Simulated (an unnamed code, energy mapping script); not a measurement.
## Spin model of EuGe3Ir from collinear orders

Aim: the exchange couplings of EuGe3Ir from the energies of a few collinear orders, and the ordering temperature that they give.

Main program and level: unnamed code; PBEsol with U = 6 eV on Eu f, ortho-atomic projectors; plane waves, U on orthogonalised atomic orbitals unless named otherwise, collinear spin, no spin–orbit coupling.

Experimental background.

For EuIrGe3, tetragonal BaNiSn3-type (In-flux-grown single crystal), “Magnetic properties and complex magnetic phase diagram in non centrosymmetric EuRhGe3 and EuIrGe3 single crystals” (2015, arxiv:1503.00936) gives, by magnetic susceptibility at 0.1 T: ordering temperature (TN1, paramagnetic to amplitude-modulated AFM) 12.4 K [measured in 0.1 T; upper transition, into the incommensurate amplitude-modulated phase …].

**1. The structure**

It takes space group I4mm (No. 107, tetragonal). Conventional cell: a = 4.472 Å, b = 4.472 Å, c = 10.135 Å, α = 90.00°, β = 90.00°, γ = 90.00°. Eu has 12 Ge at 3.28 to 3.42 Å and 5 Ir at 3.52 Å nearest. Ge has 2 Ir at 2.47 Å and 6 Ge at 2.77 to 3.16 Å and 4 Eu at 3.34 to 3.42 Å nearest. Ge has 1 Ir at 2.40 Å and 4 Ge at 2.77 Å and 4 Eu at 3.28 Å nearest. Ir has 5 Ge at 2.40 to 2.47 Å and 5 Eu at 3.52 Å nearest. Farther neighbours are not listed.

Structure file:

```cif
data_structure
_symmetry_space_group_name_H-M 'I4mm'
_symmetry_Int_Tables_number 107
_cell_length_a 4.4723
_cell_length_b 4.4723
_cell_length_c 10.1347
_cell_angle_alpha 90.000
_cell_angle_beta 90.000
_cell_angle_gamma 90.000
_cell_volume 202.71
loop_
_atom_site_label
_atom_site_type_symbol
_atom_site_symmetry_multiplicity
_atom_site_Wyckoff_symbol
_atom_site_fract_x
_atom_site_fract_y
_atom_site_fract_z
_atom_site_occupancy
Eu1 Eu 2 a 0.00000 0.00000 0.00035 1
Ge1 Ge 4 b 0.50000 0.00000 0.24508 1
Ge2 Ge 2 a 0.50000 0.50000 0.08438 1
Ir1 Ir 2 a 0.00000 0.00000 0.34772 1
```

The cell comes from a database of computed structures, and need not be the one that the compound takes in experiment.

The U corrects the self-interaction that lets semilocal functionals spread d and f electrons too far. Its value here is typed, not computed.

**2. Parallel start in cell A (10 atoms)**

Each cell gets its own parallel run on the same mesh, so that most of the mesh error cancels in the differences.

input.yaml reads:

```yaml
crystal:
  lattice:
    - [2.236154, -2.236154, -5.067373]
    - [2.236154, -2.236154, 5.067373]
    - [-4.472308, -4.472308, 0.0]
  atoms:
    - { symbol: Eu, position: [0.499649, 0.500351, 0.5], spin: 7.0 }
    - { symbol: Eu, position: [0.999649, 0.000351, 0.0], spin: 7.0 }
    - { symbol: Ge, position: [0.504924, 0.995076, 0.25] }
    - { symbol: Ge, position: [0.004924, 0.495076, 0.75] }
    - { symbol: Ge, position: [0.004924, 0.495076, 0.25] }
    - { symbol: Ge, position: [0.504924, 0.995076, 0.75] }
    - { symbol: Ge, position: [0.915619, 0.084381, 0.5] }
    - { symbol: Ge, position: [0.415619, 0.584381, 0.0] }
    - { symbol: Ir, position: [0.152284, 0.847716, 0.5] }
    - { symbol: Ir, position: [0.652284, 0.347716, 0.0] }
magnetization:
  spin_polarized: true
kpoints:
  mp_grid: { grid: [8, 8, 7] }
hamiltonian:
  xc: pbesol
  hubbard:
    sites:
      - { species: Eu, l: f, u_eff: 6.0 }
      - { site: 0, l: f, u_eff: 6.0, starting_ns: [{ spin: up, occupation_matrix: eu1_major }, { spin: down, occupation_matrix: eu1_minor }] }
      - { site: 1, l: f, u_eff: 6.0, starting_ns: [{ spin: up, occupation_matrix: eu1_major }, { spin: down, occupation_matrix: eu1_minor }] }
    projectors: ortho-atomic
    occupation_matrices:
      eu1_major:
        matrix:
          - [0.986, 0.0, 0.0, 0.0, 0.0, 0.0, 0.0]
          - [0.0, 0.992, 0.0, 0.0, 0.0, -0.003, 0.0]
          - [0.0, 0.0, 0.992, 0.0, 0.0, 0.0, 0.003]
          - [0.0, 0.0, 0.0, 0.992, 0.0, 0.0, 0.0]
          - [0.0, 0.0, 0.0, 0.0, 0.985, 0.0, 0.0]
          - [0.0, -0.003, 0.0, 0.0, 0.0, 0.991, 0.0]
          - [0.0, 0.0, 0.003, 0.0, 0.0, 0.0, 0.991]
      eu1_minor:
        matrix:
          - [0.002, 0.0, 0.0, 0.0, 0.0, 0.0, 0.0]
          - [0.0, 0.001, 0.0, 0.0, 0.0, 0.0, 0.0]
          - [0.0, 0.0, 0.001, 0.0, 0.0, 0.0, 0.0]
          - [0.0, 0.0, 0.0, 0.002, 0.0, 0.0, 0.0]
          - [0.0, 0.0, 0.0, 0.0, 0.002, 0.0, 0.0]
          - [0.0, 0.0, 0.0, 0.0, 0.0, 0.001, 0.0]
          - [0.0, 0.0, 0.0, 0.0, 0.0, 0.0, 0.001]
scf:
  occupations: { method: fermi_dirac, width: 0.1 }
output:
  eigenvalues: true
```

Started as:

```console
dft run input.yaml --threads 8 --pin off --max-ram 61440MiB --backend cuda --events-out ev --progress --plain --runs-dir out --max-vram 78GiB
```

Numbers of over 12 decimals in the logs are rounded to 6 here.

The program printed:

```text
Engine: dft, aarch64-unknown-linux-gnu
Pseudopotentials: kind: paw
Pseudopotential: Eu, paw, valence charge 17, recommended cutoff 420 eV (normal), Eu.paw
Pseudopotential: Ge, paw, valence charge 14, recommended cutoff 420 eV (normal), Ge.paw
Pseudopotential: Ir, paw, valence charge 17, recommended cutoff 420 eV (normal), Ir.paw
Functional definition: PBEsol
  exchange = pbesol_x
  correlation = pbesol_c
[...]
Crystal: 10 atoms, lattice volume = 202.711 Å³
Basis set: ecut = 420 eV, 3943 PW (Γ)
Bands: 100, of which v1, the nominal top of the filled ones, is band 76 counted from 1 (75 counted from 0)
Symmetry: 8 space group operations
Space group: I4mm (ITA 107), of the structure as read, at distance tolerance 5.9e-5 Å
Magnetic group: BNS 107.227 (UNI 887), of the structure as read, at distance tolerance 5.9e-5 Å
k-points: 84 of 448 (time reversal used)
Non-local potential: Eu, projectors of the file, l = 0: 3, l = 1: 2, l = 2: 2, l = 3: 3
Non-local potential: Ge, projectors of the file, l = 0: 2, l = 1: 2, l = 2: 3, l = 3: 1
Non-local potential: Ir, projectors of the file, l = 0: 3, l = 1: 2, l = 2: 2, l = 3: 1
PAW form: soft (Blöchl's): semilocal exchange-correlation on the pseudo side does not see the compensation charge
PAW frozen core: Eu, regenerated for the run's functional, and the local potential with it (the file was generated under x = pbe(κ = 0.804, μ = 0.219515), c = pbe(β = 0.066725))
PAW frozen core: Ge, regenerated for the run's functional, and the local potential with it (the file was generated under x = pbe(κ = 0.804, μ = 0.219515), c = pbe(β = 0.066725))
PAW frozen core: Ir, regenerated for the run's functional, and the local potential with it (the file was generated under x = pbe(κ = 0.804, μ = 0.219515), c = pbe(β = 0.066725))
PAW one-centre angular grid: Eu, 590 points (default); XC on 64 Gauss nodes
PAW one-centre angular grid: Ge, 590 points (default); XC on 64 Gauss nodes
PAW one-centre angular grid: Ir, 590 points (default); XC on 64 Gauss nodes
Initial density: superposition of atomic densities (chi_scale 0.1, normalization cell)
Starting moments: Σ|m| = 14 μB on 2 of 10 sites
Initial wavefunctions: pseudopotential atomic-orbital guess
[...]
Functional: x = pbesol(κ = 0.804, μ = 0.123457), c = pbesol(β = 0.046)
SCF iter   1: F=—  HF=-66450.821043 eV  |F-HF|=—  |Δ(HF+E_count)|=         —  Δρ=2.05e-1 (↑2.05e-1 ↓1.55e-1)  dr2=9.41e0  dr2_m=5.94e1  M=14.493 μB ∫|m|=14.876 μB  β_m=1.00  ethr=3.10e-3  ⟨swp⟩=6.0  Hψ=55505  notcnv=0  defer=21
preconditioner: auto → Kerker (q_TF=auto, 2.600 Å⁻¹)  [metal: Δε(μ)=0.002 eV  Ē_g=18.136 eV  σ=0.100 eV  W_gap=0.01  n_scr=66 (ndim 8)  ℏωp=30.0 eV  f_vac=0.000  D(μ)=3.46/eV (n_scr^D=20)]
spin=Collinear: Kerker preconditioning applied to the charge; magnetization (m = ρ↑ − ρ↓) channel mixes plain (no charge-response kernel on spin).
SCF iter   2: F=—  HF=-66436.282718 eV  |F-HF|=—  |Δ(HF+E_count)|=    1.45e1  Δρ=3.86e-2 (↑3.86e-2 ↓1.85e-2)  dr2=3.09e0  dr2_m=1.15e0  M=14.124 μB ∫|m|=14.537 μB  β_m=1.00  ethr=3.10e-3  ⟨swp⟩=3.0  Hψ=40476  notcnv=0  defer=1582
[...]
SCF iter   5: F=—  HF=-66450.658939 eV  |F-HF|=—  |Δ(HF+E_count)|=    4.26e0  Δρ=4.34e-3 (↑2.34e-3 ↓4.34e-3)  dr2=2.16e-2  dr2_m=1.72e-2  M=13.969 μB ∫|m|=14.314 μB  β_m=0.30  ethr=3.42e-5  ⟨swp⟩=2.5  Hψ=33576  notcnv=0  defer=1575
Mixer restart at iter 5: flushing history
spin-set hold released at iteration 5 (site moments contracting): the magnetisation degrees of freedom join the quasi-Newton model from the next iteration; the mixer history was flushed
SCF iter   6: F=—  HF=-66452.097813 eV  |F-HF|=—  |Δ(HF+E_count)|=    1.44e0  Δρ=4.34e-3 (↑2.99e-3 ↓4.34e-3)  dr2=1.15e-2  dr2_m=2.30e-2  M=13.960 μB ∫|m|=14.298 μB  β_m=0.62  ethr=1.42e-5  ⟨swp⟩=2.5  Hψ=29018  notcnv=0  defer=1575
SCF iter   7: F=—  HF=-66453.422414 eV  |F-HF|=—  |Δ(HF+E_count)|=    1.32e0  Δρ=1.60e-3 (↑1.60e-3 ↓1.30e-3)  dr2=1.23e-3  dr2_m=3.74e-3  M=13.951 μB ∫|m|=14.277 μB  β_m=0.76  ethr=7.54e-6  ⟨swp⟩=3.2  Hψ=39208  notcnv=0  defer=1575
[...]
SCF 1 converged in 15 iterations: F = -66453.426391 eV  dr2 = 7.29e-9
[...]
SCF converged after 15 iterations
[...]
--- Specified on-site occupations, and those of the state reported ---
  electrons in the specified blocks: 13.8780 specified, 13.8794 found
  site 1 (l=f) ↓: largest change of an orbital's occupation 0.0006; electrons 0.0100 specified, 0.0105 found; spectral distance 0.0009
  site 0 (l=f) ↓: largest change of an orbital's occupation 0.0006; electrons 0.0100 specified, 0.0105 found; spectral distance 0.0009
  site 0 (l=f) ↑: largest change of an orbital's occupation 0.0003; electrons 6.9290 specified, 6.9293 found; spectral distance 0.0005
  site 1 (l=f) ↑: largest change of an orbital's occupation 0.0003; electrons 6.9290 specified, 6.9293 found; spectral distance 0.0005
--- Band table (eV; the first three rows and the last of 168) ---
  k-point 0 ↑: bands = ["-78.7360", "-78.7360", "-35.6392", "-35.6386", "-35.6379", "-35.6374", "-35.6333", "-35.6326", "-26.9510", "-26.9471", "-11.3656", "-11.3537", "-11.3529", "-11.3505", "-11.3339", "-11.3311", "-11.3310", "-11.3296", "-11.3204", "-11.3009", "-11.3007", "-11.2680", "-11.2538", "-11.2503", "-11.2446", "-11.2354", "-11.2214", "-11.2212", "-11.2212", "-11.2192", "-11.2176", "-11.2163", "-11.1960",  [...]
  k-point 1 ↑: bands = ["-78.7360", "-78.7360", "-35.6391", "-35.6386", "-35.6379", "-35.6374", "-35.6332", "-35.6326", "-26.9508", "-26.9473", "-11.3650", "-11.3538", "-11.3524", "-11.3482", "-11.3338", "-11.3318", "-11.3301", "-11.3301", "-11.3203", "-11.3035", "-11.2983", "-11.2665", "-11.2529", "-11.2521", "-11.2437", "-11.2377", "-11.2217", "-11.2212", "-11.2209", "-11.2203", "-11.2200", "-11.2163", "-11.1947",  [...]
  k-point 2 ↑: bands = ["-78.7360", "-78.7360", "-35.6389", "-35.6384", "-35.6381", "-35.6376", "-35.6331", "-35.6327", "-26.9502", "-26.9478", "-11.3637", "-11.3562", "-11.3488", "-11.3415", "-11.3346", "-11.3335", "-11.3311", "-11.3275", "-11.3206", "-11.3105", "-11.2914", "-11.2625", "-11.2598", "-11.2476", "-11.2433", "-11.2409", "-11.2262", "-11.2253", "-11.2216", "-11.2214", "-11.2187", "-11.2164", "-11.1933",  [...]
  k-point 83 ↓: bands = ["-78.7522", "-78.7522", "-35.6589", "-35.6586", "-35.6583", "-35.6580", "-35.6531", "-35.6529", "-23.8488", "-23.8475", "-11.3655", "-11.3627", "-11.3461", "-11.3413", "-11.3364", "-11.3354", "-11.3336", "-11.3279", "-11.3254", "-11.3225", "-11.2838", "-11.2724", "-11.2585", "-11.2519", "-11.2445", "-11.2361", "-11.2352", "-11.2316", "-11.2243", "-11.2242", "-11.2199", "-11.2193", "-11.1940", [...]
Occupation matrices written to <dir>
```

Elapsed: 6.7 s, on 1 × NVIDIA GB200 with 8 threads of Arm Neoverse V2, shared host; peak memory 1.7 GiB.

In the SCF lines HF is the Harris–Foulkes energy and dr2 the Hartree energy of the density residual, in eV; the loop may stop once dr2 is under the threshold and the program's other checks hold. Hψ counts applications of the Hamiltonian.

Spin moment in the sphere by atom:

| atom | spin moment in the sphere (μB) |
| --- | --- |
| Eu1 | 6.90 |
| Eu2 | 6.90 |
| Ge3 | -0.01 |
| Ge4 | -0.01 |
| Ge5 | -0.01 |
| Ge6 | -0.01 |
| Ge7 | -0.01 |
| Ge8 | -0.01 |
| Ir9 | -0.03 |
| Ir10 | -0.03 |

The run ends ferromagnetic.

**3. Compensated +− start in cell A (10 atoms)**

This order reverses 4 of the 4 neighbours at 4.47 Å, 4 of the 8 neighbours at 5.97 Å and 0 of the 4 neighbours at 6.33 Å, counted for an average magnetic atom.

Changes to input.yaml since step 2:

```diff
@@ -7,3 +7,3 @@
     - { symbol: Eu, position: [0.499649, 0.500351, 0.5], spin: 7.0 }
-    - { symbol: Eu, position: [0.999649, 0.000351, 0.0], spin: 7.0 }
+    - { symbol: Eu, position: [0.999649, 0.000351, 0.0], spin: -7.0 }
     - { symbol: Ge, position: [0.504924, 0.995076, 0.25] }
@@ -26,3 +26,3 @@
       - { site: 0, l: f, u_eff: 6.0, starting_ns: [{ spin: up, occupation_matrix: eu1_major }, { spin: down, occupation_matrix: eu1_minor }] }
-      - { site: 1, l: f, u_eff: 6.0, starting_ns: [{ spin: up, occupation_matrix: eu1_major }, { spin: down, occupation_matrix: eu1_minor }] }
+      - { site: 1, l: f, u_eff: 6.0, starting_ns: [{ spin: up, occupation_matrix: eu1_minor }, { spin: down, occupation_matrix: eu1_major }] }
     projectors: ortho-atomic
```

The program printed:

```text
[...]
Crystal: 10 atoms, lattice volume = 202.711 Å³
Basis set: ecut = 420 eV, 3943 PW (Γ)
Bands: 100, of which v1, the nominal top of the filled ones, is band 76 counted from 1 (75 counted from 0)
Symmetry: 4 space group operations
[...]
k-points: 84 of 448 (time reversal used)
[...]
Starting moments: Σ|m| = 14 μB on 2 of 10 sites
Starting magnetic order: antiferromagnet; a translation exchanges its spin sublattices: spin-degenerate at every k-point
[...]
the translation (0.5, 0.5, 0.5) carries every atom to within crystal.symmetry.tolerance of an atom of its element with the starting moment reversed, but both spin channels are solved: the dense algebra is the device's
SCF iter   1: F=—  HF=-66450.908684 eV  |F-HF|=—  |Δ(HF+E_count)|=         —  Δρ=1.82e-1 (↑1.82e-1 ↓1.82e-1)  dr2=9.42e0  dr2_m=5.94e1  M=-0.000 μB ∫|m|=14.844 μB  β_m=1.00  ethr=3.10e-3  ⟨swp⟩=5.4  Hψ=54984  notcnv=0  defer=621
[...]
SCF iter   2: F=—  HF=-66436.098991 eV  |F-HF|=—  |Δ(HF+E_count)|=    1.48e1  Δρ=3.04e-2 (↑3.04e-2 ↓3.01e-2)  dr2=3.10e0  dr2_m=1.14e0  M=-0.002 μB ∫|m|=14.512 μB  β_m=1.00  ethr=3.10e-3  ⟨swp⟩=3.0  Hψ=46012  notcnv=0  defer=2013
[...]
SCF iter   5: F=—  HF=-66450.666148 eV  |F-HF|=—  |Δ(HF+E_count)|=    4.24e0  Δρ=3.58e-3 (↑3.50e-3 ↓3.58e-3)  dr2=1.90e-2  dr2_m=1.84e-2  M=-0.001 μB ∫|m|=14.284 μB  β_m=0.30  ethr=4.08e-5  ⟨swp⟩=3.0  Hψ=31384  notcnv=0  defer=2092
[...]
SCF iter   6: F=—  HF=-66452.100429 eV  |F-HF|=—  |Δ(HF+E_count)|=    1.43e0  Δρ=3.72e-3 (↑3.62e-3 ↓3.72e-3)  dr2=1.18e-2  dr2_m=2.21e-2  M=-0.000 μB ∫|m|=14.272 μB  β_m=0.62  ethr=1.25e-5  ⟨swp⟩=2.6  Hψ=28305  notcnv=0  defer=2092
[...]
SCF 1 converged in 15 iterations: F = -66453.429719 eV  dr2 = 1.17e-8
[...]
SCF converged after 15 iterations
[...]
--- Specified on-site occupations, and those of the state reported ---
  electrons in the specified blocks: 13.8780 specified, 13.8789 found
[...]
--- Band table (eV; the first three rows and the last of 168) ---
[...]
Occupation matrices written to <dir>
```

Elapsed: 6.4 s, on 1 × NVIDIA GB200 with 8 threads; peak memory 1.7 GiB; 34 s of CPU time.

Spin moment in the sphere by atom:

| atom | spin moment in the sphere (μB) |
| --- | --- |
| Eu1 | 6.91 |
| Eu2 | -6.91 |
| Ge3 | 0.00 |
| Ge4 | 0.00 |
| Ge5 | 0.00 |
| Ge6 | 0.00 |
| Ge7 | 0.00 |
| Ge8 | 0.00 |
| Ir9 | -0.01 |
| Ir10 | 0.01 |

The run ends antiferromagnetic, 1.63 meV a magnetic atom below the parallel order of its cell (energies taken at zero occupation width, not the printed F).

**4. Parallel start in cell B (10 atoms)**

A new cell needs its own zero of energy.

This run holds the same structure in another cell (a 5.973 → 4.472 Å, b 5.973 → 4.472 Å, c 6.325 → 10.135 Å, γ 116.1 → 90.0°).

input.yaml reads:

```yaml
crystal:
  lattice:
    - [0.0, -4.472308, 0.0]
    - [-4.472308, 0.0, 0.0]
    - [0.0, 0.0, -10.134746]
  atoms:
    - { symbol: Eu, position: [0.5, 0.5, 0.499649], spin: 7.0 }
    - { symbol: Eu, position: [0.0, 0.0, 0.999649], spin: 7.0 }
    - { symbol: Ge, position: [0.5, 0.0, 0.254924] }
    - { symbol: Ge, position: [0.0, 0.5, 0.754924] }
    - { symbol: Ge, position: [0.0, 0.5, 0.254924] }
    - { symbol: Ge, position: [0.5, 0.0, 0.754924] }
    - { symbol: Ge, position: [0.5, 0.5, 0.915619] }
    - { symbol: Ge, position: [0.0, 0.0, 0.415619] }
    - { symbol: Ir, position: [0.5, 0.5, 0.152284] }
    - { symbol: Ir, position: [0.0, 0.0, 0.652284] }
magnetization:
  spin_polarized: true
kpoints:
  mp_grid: { grid: [10, 10, 5] }
hamiltonian:
  xc: pbesol
  hubbard:
    sites:
      - { species: Eu, l: f, u_eff: 6.0 }
      - { site: 0, l: f, u_eff: 6.0, starting_ns: [{ spin: up, occupation_matrix: eu1_major }, { spin: down, occupation_matrix: eu1_minor }] }
      - { site: 1, l: f, u_eff: 6.0, starting_ns: [{ spin: up, occupation_matrix: eu1_major }, { spin: down, occupation_matrix: eu1_minor }] }
    projectors: ortho-atomic
    occupation_matrices:
      eu1_major:
        matrix:
          - [0.986, 0.0, 0.0, 0.0, 0.0, 0.0, 0.0]
          - [0.0, 0.992, 0.0, 0.0, 0.0, -0.003, 0.0]
          - [0.0, 0.0, 0.992, 0.0, 0.0, 0.0, 0.003]
          - [0.0, 0.0, 0.0, 0.992, 0.0, 0.0, 0.0]
          - [0.0, 0.0, 0.0, 0.0, 0.985, 0.0, 0.0]
          - [0.0, -0.003, 0.0, 0.0, 0.0, 0.991, 0.0]
          - [0.0, 0.0, 0.003, 0.0, 0.0, 0.0, 0.991]
      eu1_minor:
        matrix:
          - [0.002, 0.0, 0.0, 0.0, 0.0, 0.0, 0.0]
          - [0.0, 0.001, 0.0, 0.0, 0.0, 0.0, 0.0]
          - [0.0, 0.0, 0.001, 0.0, 0.0, 0.0, 0.0]
          - [0.0, 0.0, 0.0, 0.002, 0.0, 0.0, 0.0]
          - [0.0, 0.0, 0.0, 0.0, 0.002, 0.0, 0.0]
          - [0.0, 0.0, 0.0, 0.0, 0.0, 0.001, 0.0]
          - [0.0, 0.0, 0.0, 0.0, 0.0, 0.0, 0.001]
scf:
  occupations: { method: fermi_dirac, width: 0.1 }
output:
  eigenvalues: true
```

The program printed:

```text
[...]
Crystal: 10 atoms, lattice volume = 202.711 Å³
Basis set: ecut = 420 eV, 3985 PW (Γ)
Bands: 100, of which v1, the nominal top of the filled ones, is band 76 counted from 1 (75 counted from 0)
Symmetry: 16 space group operations
[...]
k-points: 63 of 500 (time reversal used)
[...]
Starting moments: Σ|m| = 14 μB on 2 of 10 sites
[...]
SCF 1 converged in 14 iterations: F = -66453.425694 eV  dr2 = 7.28e-8
[...]
SCF converged after 14 iterations
[...]
--- Specified on-site occupations, and those of the state reported ---
  electrons in the specified blocks: 13.8780 specified, 13.8794 found
[...]
--- Band table (eV; the first three rows and the last of 126) ---
[...]
Occupation matrices written to <dir>
```

Wall time 2.8 s (1 × NVIDIA GB200 with 8 threads); peak memory 1.6 GiB.

The run ends ferromagnetic. For each magnetic atom its energy differs from the parallel run of the first cell by 0.91 meV, an error that one common reference would have brought in.

**5. Order 4: compensated +−, cell B of 10 atoms**

This order reverses 0 of the 4 neighbours at 4.47 Å, 8 of the 8 neighbours at 5.97 Å and 0 of the 4 neighbours at 6.33 Å, counted for an average magnetic atom.

Changes to input.yaml since step 4:

```diff
@@ -7,3 +7,3 @@
     - { symbol: Eu, position: [0.5, 0.5, 0.499649], spin: 7.0 }
-    - { symbol: Eu, position: [0.0, 0.0, 0.999649], spin: 7.0 }
+    - { symbol: Eu, position: [0.0, 0.0, 0.999649], spin: -7.0 }
     - { symbol: Ge, position: [0.5, 0.0, 0.254924] }
@@ -26,3 +26,3 @@
       - { site: 0, l: f, u_eff: 6.0, starting_ns: [{ spin: up, occupation_matrix: eu1_major }, { spin: down, occupation_matrix: eu1_minor }] }
-      - { site: 1, l: f, u_eff: 6.0, starting_ns: [{ spin: up, occupation_matrix: eu1_major }, { spin: down, occupation_matrix: eu1_minor }] }
+      - { site: 1, l: f, u_eff: 6.0, starting_ns: [{ spin: up, occupation_matrix: eu1_minor }, { spin: down, occupation_matrix: eu1_major }] }
     projectors: ortho-atomic
```

The program printed:

```text
[...]
Crystal: 10 atoms, lattice volume = 202.711 Å³
Basis set: ecut = 420 eV, 3985 PW (Γ)
Bands: 100, of which v1, the nominal top of the filled ones, is band 76 counted from 1 (75 counted from 0)
Symmetry: 8 space group operations
[...]
k-points: 63 of 500 (time reversal used)
[...]
Starting moments: Σ|m| = 14 μB on 2 of 10 sites
[...]
SCF 1 converged in 14 iterations: F = -66453.431040 eV  dr2 = 4.44e-8
[...]
SCF converged after 14 iterations
[...]
--- Specified on-site occupations, and those of the state reported ---
  electrons in the specified blocks: 13.8780 specified, 13.8786 found
[...]
--- Band table (eV; the first three rows and the last of 126) ---
[...]
Occupation matrices written to <dir>
```

Run time: 2.7 s. Hardware: 1 × NVIDIA GB200 with 8 threads; peak memory 1.7 GiB.

The run ends antiferromagnetic, 2.75 meV a magnetic atom below the parallel order of its cell (energies taken at zero occupation width, not the printed F).

(Part 1 of 3 ends here.)

[Logs and program files are shortened in this print: banners, set-up blocks, solver, clock and traceback lines can be left out without a mark of their own.]

[Logs are printed without paths, hosts, clocks, repeated set-up lines and the standing remarks that a program may print on its own settings, such as how far it seeks lower states.]

[Hosts, paths, dates, database ids (printed as entryN), source tags and the programs' standing remarks are cut or masked in the printed files.]

[Where a cell is said to come from a database of computed structures, the database is the Materials Project.]
